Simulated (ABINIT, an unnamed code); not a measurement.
# GaAs (F-43m): one GW calculation in two programs, part 2 of 2

At matched settings, how closely do two programs agree for GaAs (F-43m)?

ABINIT 10.8.3 and the unnamed code; PBE and many-body steps on it, plane waves. Known limits of the many-body steps: not at the basis limit; screening runs away on this mesh; no spin-orbit coupling; coarse k mesh.

So far. Step 4 (ABINIT, norm-conserving, Godby-Needs plasmon pole): The gap on the mesh goes from 0.51 eV to 1.16 eV, a correction of +0.65 eV. Step 5 (unnamed code, norm-conserving, Godby-Needs plasmon pole): Against G0W0 in ABINIT (4×4×4 mesh, 77 bands, screening to 141.5 eV, Godby-Needs plasmon pole), the gap moves by +0.007 eV.

## (6) the unnamed code, PAW, contour deformation

This step: G0W0 on PBE, plane waves, PAW.

File input.yaml:

```yaml
crystal:
  lattice:
    - [0.0, 2.82685, 2.82685]
    - [2.82685, 0.0, 2.82685]
    - [2.82685, 2.82685, 0.0]
  atoms:
    - { symbol: Ga, position: [0.0, 0.0, 0.0] }
    - { symbol: As, position: [0.25, 0.25, 0.25] }
kpoints:
  mp_grid: { grid: [4, 4, 4] }
hamiltonian:
  xc: pbe
scf:
  occupations: { method: fixed }
gw:
  n_empty_bands: 55
  ecut_chi: 141.5
  qp_bands: [v2, c2]
  qp_kpoints: [[0.0, 0.0, 0.0]]
  screening: { model: contour_deformation }
```

Started as:

```console
$ dft run input.yaml --threads 4 --pin off --max-ram 7372MiB --backend cpu --events-out ev --progress --plain --runs-dir out
```

Numbers of over 12 decimals in the logs are rounded to 6 here.

The log of the run:

```text
[...]
Crystal: 2 atoms, lattice volume = 45.179 Å³
Basis set: ecut = 420 eV, 893 PW (Γ)
Bands: 18, of which v1, the nominal top of the filled ones, is band 14 counted from 1 (13 counted from 0)
Symmetry: 24 space group operations
[...]
k-points: 8 of 64 (time reversal used)
[...]
SCF iter   1: F=—  HF=-8639.661340 eV  |F-HF|=—  |Δ(HF+E_count)|=         —  Δρ=1.81e-3  dr2=6.31e-4  ethr=1.77e-3  ⟨swp⟩=4.5  Hψ=594  notcnv=0  defer=9
[...]
SCF iter   6: F=-8639.660675 eV  HF=-8639.660675 eV  |F-HF|=1.09e-7  |Δ(HF+E_count)|=   2.18e-7  Δρ=2.23e-5  dr2=9.77e-8  ethr=3.57e-10  ⟨swp⟩=4.0  Hψ=582  notcnv=0
SCF 1 converged in 6 iterations: F = -8639.660675 eV  dr2 = 9.77e-8
[...]
NSCF: frozen V_eff on 8 k-points
G₀W₀ screening: q 1/8
[... further progress lines ...]
[...]
SCF converged after 6 iterations
Free energy (F): -8639.660675 eV
[...]
Internal energy: -8639.660675 eV  (E = F + TS)
E sigma→0 (E₀):  -8639.660675 eV
Fermi energy:    8.230875 eV
[...]
--- Band table (eV; the first three rows and the last of 8) ---
  k-point 0: bands = [... 10 lower, -4.4994, 8.2309, 8.2309, 8.2309, 8.7354, 11.9362, 11.9362, 11.9362]
  k-point 1: bands = [... 10 lower, -3.8061, 4.0823, 7.5488, 7.5488, 9.6646, 12.8053, 12.8053, 14.1818]
  k-point 2: bands = [... 10 lower, -2.7302, 1.5768, 7.0838, 7.0838, 9.2146, 12.8454, 12.8454, 15.9767]
  k-point 7: bands = [... 10 lower, -1.9285, 1.5788, 4.6874, 4.8765, 12.8403, 12.9425, 13.6167, 14.2623]
--- G₀W₀: contour deformation, 7 samples at zero and on the imaginary axis and 2 off it, 64 q-points, 55 empty bands' worth ---
[...]
0    13      8.2309   -17.1602     1.5985   -15.3205  0.7572     7.9877     7.9897  root
     0    14      8.2309   -17.1602     1.5985   -15.3205  0.7572     7.9877     7.9897  root
     0    15      8.7354   -11.5540    -3.8094   -15.9900  0.7660     9.3802     9.3620  root
     0    16     11.9362    -7.7259    -4.2041   -12.1783  0.7527    12.1865    12.1845  root
```

Run time: 2.9 s. Hardware: 4 threads of Arm Neoverse V2, shared host; peak memory 0.35 GiB; 9.5 s of CPU time.

Numbers from this step:

| Item | Value |
| --- | --- |
| G0W0 gap on the points computed | 1.372 eV |
| starting gap on the mesh | 0.5045 eV |
| Z at the valence top | 0.7572 |
| Z at the conduction bottom | 0.7660 |
| k of the valence top | 0, 0, 0 |
| k of the conduction bottom | 0, 0, 0 |
| gap by the linearised equation | 1.392 eV |

Against G0W0 in ABINIT (4×4×4 mesh, 77 bands, screening to 141.5 eV, Godby-Needs plasmon pole), the gap moves by +0.211 eV.

## (7) the unnamed code, norm-conserving, contour deformation

This step: G0W0 on PBE, plane waves, norm-conserving pseudopotentials.

input.yaml: that of step 6 with these lines changed.

```diff
@@ -12,2 +12,3 @@
   xc: pbe
+  pseudopotentials: { kind: nc, accuracy: stringent }
 scf:
@@ -20 +21,4 @@
   screening: { model: contour_deformation }
+  pair_densities: pseudo
+basis:
+  ecutwfc: 1224.51
```

The log of the run:

```text
[...]
Crystal: 2 atoms, lattice volume = 45.179 Å³
Basis set: ecut = 1224.51 eV, 4477 PW (Γ)
Bands: 27, of which v1, the nominal top of the filled ones, is band 22 counted from 1 (21 counted from 0)
Symmetry: 24 space group operations
[...]
k-points: 8 of 64 (time reversal used)
[...]
k-point 7: bands = [... 18 lower, -0.2958, 3.2113, 6.3251, 6.5142, 14.4788, 14.5858, 15.2585, 15.9065, ... 1 higher]
[...]
0    21      9.8679   -16.1478     1.5970   -14.3419  0.7577     9.6576     9.6590  root
     0    22      9.8679   -16.1478     1.5970   -14.3419  0.7577     9.6576     9.6590  root
     0    23     10.3667   -10.6304    -3.6830   -14.7142  0.7663    10.7741    10.7675  root
     0    24     13.5766    -7.0504    -4.2057   -11.5323  0.7527    13.8555    13.8528  root
[key lines of the parts left out:]
SCF converged after 7 iterations
Free energy (F): -15063.720470 eV
Fermi energy:    9.867946 eV
```

Wall time 6.8 s (4 threads); peak memory 0.55 GiB; 25 s of CPU time.

Numbers from this step:

```
G0W0 gap on the points computed : 1.108 eV
starting gap on the mesh        : 0.4987 eV
k of the valence top            : 0, 0, 0
k of the conduction bottom      : 0, 0, 0
gap by the linearised equation  : 1.116 eV
```

Against G0W0 in the unnamed code (4×4×4 mesh, 69 bands, screening to 141.5 eV, contour deformation), the gap moves by −0.264 eV.

## (8) The runs together

Times are wall times on the hardware named with each run, good to a factor of about two. A run's time includes the screening step that it read.

```csv
run,mesh,bands,screening cutoff (eV),DFT gap (eV),gap on the mesh (eV),direct (eV),ε∞ used,time
"ABINIT, norm-conserving, Godby-Needs plasmon pole",4×4×4,77,141.5,0.508,1.161,1.161,140.21,-
"unnamed code, norm-conserving, Godby-Needs plasmon pole",4×4×4,77,141.5,0.499,1.168,-,146.07,5.4 s
"unnamed code, PAW, contour deformation",4×4×4,69,141.5,0.505,1.372,-,141.53,2.9 s
"unnamed code, norm-conserving, contour deformation",4×4×4,77,141.5,0.499,1.108,-,146.07,6.8 s
```

## (9) Results

| Item | Value |
| --- | --- |
| ABINIT, norm-conserving, Godby-Needs plasmon pole | 1.161 eV |
| unnamed code, norm-conserving, Godby-Needs plasmon pole | 1.168 eV |
| unnamed code, PAW, contour deformation | 1.372 eV |
| unnamed code, norm-conserving, contour deformation | 1.108 eV |
| known limits | not at the basis limit; screening runs away on this mesh; no spin-orbit coupling; coarse k mesh |

unnamed code, norm-conserving, Godby-Needs plasmon pole lies +0.007 eV from ABINIT, norm-conserving, Godby-Needs plasmon pole; the starts differ by −0.009 eV and the shifts by +0.016 eV. The unnamed code, PAW, contour deformation lies +0.211 eV from ABINIT, norm-conserving, Godby-Needs plasmon pole; the starts differ by −0.003 eV and the shifts by +0.215 eV. The unnamed code solves the quasiparticle equation for its root while ABINIT linearises it; linearised, the unnamed code gives 1.393 eV, +0.231 eV from ABINIT. The unnamed code, norm-conserving, contour deformation lies −0.053 eV from ABINIT, norm-conserving, Godby-Needs plasmon pole; the starts differ by −0.009 eV and the shifts by −0.043 eV. The unnamed code solves the quasiparticle equation for its root while ABINIT linearises it; linearised, the unnamed code gives 1.117 eV, −0.045 eV from ABINIT. Rows with PAW differ in potentials and in the treatment of core-valence exchange; only pairs with norm-conserving files and the same frequency model test the programs themselves. The unnamed code builds its density on the GW mesh itself and its time holds the whole chain; ABINIT read a density from a denser mesh. Bands and cutoff are finite, so the gap is not at the basis limit. The miss can reach some tenths of an eV and take either sign; the mesh is an error of its own. In the G0W0 runs levels were corrected at 1 k point alone, so a gap called «on the mesh» is the least over those, and an edge elsewhere would be missed. The 4×4×4 mesh is coarse for this cell (its supercell is 16 Å along the shortest edge). The RPA ε∞ on it, from the PBE start, is 146.07; such meshes misread the long-range screening, most where the gap is narrow. On this mesh the RPA ε∞ passes 90, more than nearly any semiconductor shows; a coarse mesh does this where one point with a narrow direct gap carries much weight. The screening is then too strong, and the G0W0 gap should not be taken as the material's. The many-body steps are scalar-relativistic: spin-orbit coupling is not in them.

[Paths, hosts, dates, memory and timing lines, banners, echoed tables and standing remarks are left out of the program output.]

[Logs are printed without paths, hosts, clocks, repeated set-up lines and the standing remarks that a program may print on its own settings, such as how far it seeks lower states.]

[Runs of the session that timed out or met a known fault of the program may be left out.]

[Hosts, paths, dates, database ids (printed as entryN), source tags and the programs' standing remarks are cut or masked in the printed files.]

[G0W0 gaps are taken among the corrected bands and points alone; a level outside them can change the order at an edge.]

[Where the unnamed code stands beside ABINIT at settings called matched, ABINIT's density can come from a denser mesh and the files from another edition; pairs whose starting gaps differed by over 0.03 eV were left out, so agreement reads better than it is.]
